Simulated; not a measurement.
# TlBr (Fm-3m): from the cell to its phonons, part 3 of 3

Aim: the vibrations of TlBr (Fm-3m), their spectra, and whether the structure is stable.

DFT LDA, scalar-relativistic, plane waves, PAW; PAW set soft_1.

So far, highest frequency on the path or at a solved wavevector (cm⁻¹): step 6 (response at finite wavevector) 114. The relaxed cell has a = 6.422 Å (conventional setting).

### 7. Finite displacements in a supercell

Finite displacements in a 2×2×2 supercell give force constants from forces alone. They are exact at the wavevectors that the supercell holds, where they check the linear-response result.

File input.yaml:

```yaml
crystal:
  lattice:
    - [0.0, 3.2107813411, 3.2107813411]
    - [3.2107813411, 0.0, 3.2107813411]
    - [3.2107813411, 3.2107813411, 0.0]
  atoms:
    - { symbol: Tl, position: [0.0, 0.0, 0.0] }
    - { symbol: Br, position: [0.5, 0.5, 0.5] }
kpoints:
  mp_grid: { grid: [8, 8, 8] }
hamiltonian:
  xc: lda
  pseudopotentials: { kind: paw, paw: { folder: soft_1 }, xc_functional: pbe }
scf:
  occupations: { method: fixed }
output:
  eigenvalues: true
phonons:
  method: fd
  supercell: [2, 2, 2]
  temperatures: { t_max: 1000, t_step: 50 }
  qpath:
    path:
      - [[0.0, 0.0, 0.0], [0.5, 0.0, 0.5], [0.625, 0.25, 0.625]]
      - [[0.375, 0.375, 0.75], [0.0, 0.0, 0.0], [0.5, 0.5, 0.5], [0.5, 0.25, 0.75], [0.5, 0.0, 0.5]]
    npoints: 10
  non_analytic_term:
    high_frequency_dielectric_tensor: [[6.0029, 0.0, 0.0], [0.0, 6.0029, 0.0], [0.0, 0.0, 6.0029]]
    born_effective_charges:
      - { species: Tl, tensor: [[1.9898, 0.0, 0.0], [0.0, 1.9898, 0.0], [0.0, 0.0, 1.9898]] }
      - { species: Br, tensor: [[-1.9898, 0.0, 0.0], [0.0, -1.9898, 0.0], [0.0, 0.0, -1.9898]] }
    source: "zone-centre run at this cell"
```

Launch:

```sh
dft run input.yaml --threads 4 --pin off --max-ram 10240MiB --backend cpu --events-out ev --progress --plain --runs-dir out
```

Numbers of over 12 decimals in the logs are rounded to 6 here.

The log of the run:

```text
[...]
Crystal: 16 atoms, lattice volume = 529.605 Å³
Basis set: ecut = 420 eV, 10417 PW (Γ)
Bands: 96, of which v1, the nominal top of the filled ones, is band 80 counted from 1 (79 counted from 0)
Symmetry: 384 space group operations
k-points: 8 of 64
[...]
SCF iter   1: F=—  HF=-110748.075327 eV  |F-HF|=—  |Δ(HF+E_count)|=         —  Δρ=2.63e-8  dr2=2.70e-12  ethr=1.00e-12  ⟨swp⟩=3.0  Hψ=1948  notcnv=0
[...]
SCF iter   2: F=-110748.075327 eV  HF=-110748.075327 eV  |F-HF|=4.37e-11  |Δ(HF+E_count)|=  8.73e-11  Δρ=1.07e-8  dr2=3.26e-13  ethr=1.00e-12  ⟨swp⟩=3.0  Hψ=1774  notcnv=0
SCF 1 converged in 2 iterations: F = -110748.075327 eV  dr2 = 3.26e-13
[...]
Symmetry: 8 space group operations
k-points: 13 of 64 (time reversal used)
[...]
SCF iter   7: F=-110748.075322 eV  HF=-110748.075322 eV  |F-HF|=0.00e0  |Δ(HF+E_count)|=  2.91e-11  Δρ=8.76e-9  dr2=5.76e-13  ethr=1.00e-12  ⟨swp⟩=5.1  Hψ=5458  notcnv=0
SCF 2 converged in 7 iterations: F = -110748.075322 eV  dr2 = 5.76e-13
[...]
SCF iter   6: F=-110748.075322 eV  HF=-110748.075322 eV  |F-HF|=1.46e-11  |Δ(HF+E_count)|=  2.91e-11  Δρ=2.90e-8  dr2=5.60e-12  ethr=1.00e-12  ⟨swp⟩=5.6  Hψ=5540  notcnv=0
SCF 3 converged in 6 iterations: F = -110748.075322 eV  dr2 = 5.60e-12
[...]
SCF converged after 2 iterations
Free energy (F): -110748.075327 eV
[...]
Internal energy: -110748.075327 eV  (E = F + TS)
E sigma→0 (E₀):  -110748.075327 eV
Fermi energy:    4.984525 eV
[...]
--- Band table (eV; the first three rows and the last of 8) ---
  k-point 0: bands = [... 76 lower, 4.9845, 4.9845, 4.9845, 4.9845, 6.4812, 6.4812, 6.4812, 6.4812, ... 12 higher]
  k-point 1: bands = [... 76 lower, 4.4850, 4.4850, 4.4850, 4.5707, 7.0440, 7.0440, 7.0440, 7.0702, ... 12 higher]
  k-point 2: bands = [... 76 lower, 3.5011, 3.5011, 3.8444, 3.8444, 8.2850, 8.2850, 8.2850, 8.2850, ... 12 higher]
  k-point 7: bands = [... 76 lower, 3.9928, 3.9928, 3.9928, 3.9928, 7.9024, 7.9024, 7.9024, 7.9024, ... 12 higher]
--- Phonons: 2 displaced members + reference (amplitude 0.0025 Å, Σ member SCF iterations 13) ---
  symmetry images taken by strict's conditions (phonons.symmetry_images: auto; settled by no image being taken that strict refuses); asymmetry of the core-correction force 4.8e-14 eV/Å at the most on a site, 3.9e-13 eV/Å summed over every site of the supercell
  ASR residual: 1.179e-4 → 0.000e0 eV/Å²; symmetrization residual: 1.472e-4 eV/Å²
  largest component of a force at the reference: 4.6e-28 eV/Å
  ASR residual per site (eV/Å²): 8.30e-6 1.18e-4
  Γ frequencies (cm⁻¹): 0.00 0.00 0.00 67.57 67.57 67.57
[...]
```

Run time: 8 s. Hardware: 4 threads of AMD EPYC 9R45, shared host; peak memory 1.5 GiB; 30 s of CPU time.

This step gave:

```
atoms in the supercell               : 16
sum-rule residual before enforcement : 1.18e-4 eV/Å²
```

Interpolated from a 2×2×2 supercell, with the LO-TO term (at Γ the limit along the path; where Γ stands inside the path, tables give the limit on arrival). The phonon branches at the labelled points (cm⁻¹):

```tsv
point	branch 1	branch 2	branch 3	branch 4	branch 5	branch 6
Γ	0	0	0	68	68	114
halfway	26	26	49	77	77	92
X	14	14	20	64	67	67
halfway	20	25	27	67	68	70
U	28	32	45	71	73	76
jump to K	28	32	45	71	73	76
halfway	32	35	51	74	83	104
Γ	0	0	0	68	68	114
halfway	32	32	46	76	76	111
L	39	39	68	87	87	105
halfway	36	38	58	78	80	90
W	30	30	45	71	74	74
halfway	23	27	34	69	69	71
X	14	14	20	64	67	67
```

The phonon branches as a text plot (rows in cm⁻¹):

```
    112 |***                      ***********
    107 |   *                    *           *****
    103 |    **                 *                 **
     98 |                      *                    *
     93 |      *             **                      *
     88 |                   *                   ***   *
     83 |                   *****             **   *** *
     79 |      **          *     *           *       ****
     74 |   *** **      ************       **          *******
     69 |***     **********       *********     ***       *******
     64 |         ******                       *   **          **
     60 |                    **               *      **
     55 |       *          **  *             *         *
     50 |      * *              *                       *
     45 |    **           *      *          *            ***
     41 |         **     *                     ********     *
     36 |   *           *  ****** **       * **     *****    *
     31 |                ***    **        * *           *******
     26 |  * *****  *  ****      ****      *                ***
     21 |   *     ** ****         ***    **                   ***
     17 |  *        * *             *    *                     **
     12 | *          *               *  *
      7 | *                          *  *
      2 |*                            **
         Γ           X  U|K            Γ         L        W     X
```

Tetrahedra on a 18×18×18 mesh, mean over bins of 1 cm-1. Interpolated from a 2×2×2 supercell. Phonon density of states against wavenumber; read off at these points:

```tsv
wavenumber (cm⁻¹)	phonon density of states (1/cm⁻¹/cell)
0.5	0
3.5	9.0e-5
6.5	3.1e-4
9.5	0.00113
12.5	0.00192
15.5	0.00486
18.5	0.0112
22.5	0.0251
25.5	0.0477
28.5	0.0840
31.5	0.134
34.5	0.184
36.5	0.222
37.5	0.168
40.5	0.0148
43.5	0.0217
46.5	0.0307
49.5	0.0401
52.5	0.0735
55.5	0.0480
59.5	0.0303
62.5	0.0183
65.5	0.0215
68.5	0.0509
71.5	0.120
74.5	0.212
77.5	0.159
80.5	0.134
83.5	0.122
86.5	0.0306
89.5	0.0239
92.5	0.0245
96.5	0.0253
99.5	0.0262
102.5	0.0274
105.5	0.0232
108.5	0.0167
111.5	0.0113
114.5	3.5e-4
```

At Γ the two methods differ by at most 0.0 cm⁻¹.

### 8. What came out

```
space group after relaxation (within 0.01 Å)            : Fm-3m
volume per atom                                         : 33.1 Å³
gap on the k-mesh                                       : 1.50 eV
highest optical mode at the zone centre (no LO-TO term) : 67.6 cm⁻¹
top of the zone-centre spectrum with the field          : 114 cm⁻¹
lowest optical zone-centre mode                         : 67.6 cm⁻¹
mean high-frequency dielectric constant                 : 6.00
mean static dielectric constant                         : 17.2
largest Born charge (third of the trace)                : 1.99 e
lowest mode on the q mesh (acoustic modes at Γ apart)   : 12.3 cm⁻¹
highest frequency on the path or at a solved wavevector : 114 cm⁻¹
zero-point energy per atom                              : 11.1 meV
heat capacity at 300 K                                  : 24.7 J/(mol atoms K)
vibrational entropy at 300 K                            : 59.5 J/(mol atoms K)
Debye temperature (second moment)                       : 121 K
imaginary modes on the 4×4×4 q mesh                     : none
```

In words: The structure is a minimum as far as tested: no mode is imaginary at the 8 irreducible wavevectors of the 4×4×4 mesh, and the softest away from the acoustic zeros lies at 12 cm⁻¹. Without the field, the optical modes at Γ form one degenerate level at 68 cm⁻¹. The highest mode in this list at Γ, 67.6 cm⁻¹, is mostly motion of Br (72 % of the kinetic energy). With the macroscopic field of the longitudinal modes the top of the zone-centre spectrum lies at 114 cm⁻¹, against 68 cm⁻¹ without it. Lattice motion raises the mean dielectric constant from 6.003 to 17.22. The strongest infrared line is at 68 cm⁻¹. Finite displacements and linear response differ by 0.0 cm⁻¹ in the highest zone-centre mode. Spin-orbit coupling is left out, which can matter for the heavy elements here. The PAW files were made for PBE and serve the other functionals too. These are harmonic frequencies at zero temperature: anharmonic shifts, linewidths and thermal expansion are left out.

[Logs are printed without paths, hosts, clocks, repeated set-up lines and the standing remarks that a program may print on its own settings, such as how far it seeks lower states.]

[Hosts, paths, dates, database ids (printed as entryN), source tags and the programs' standing remarks are cut or masked in the printed files.]
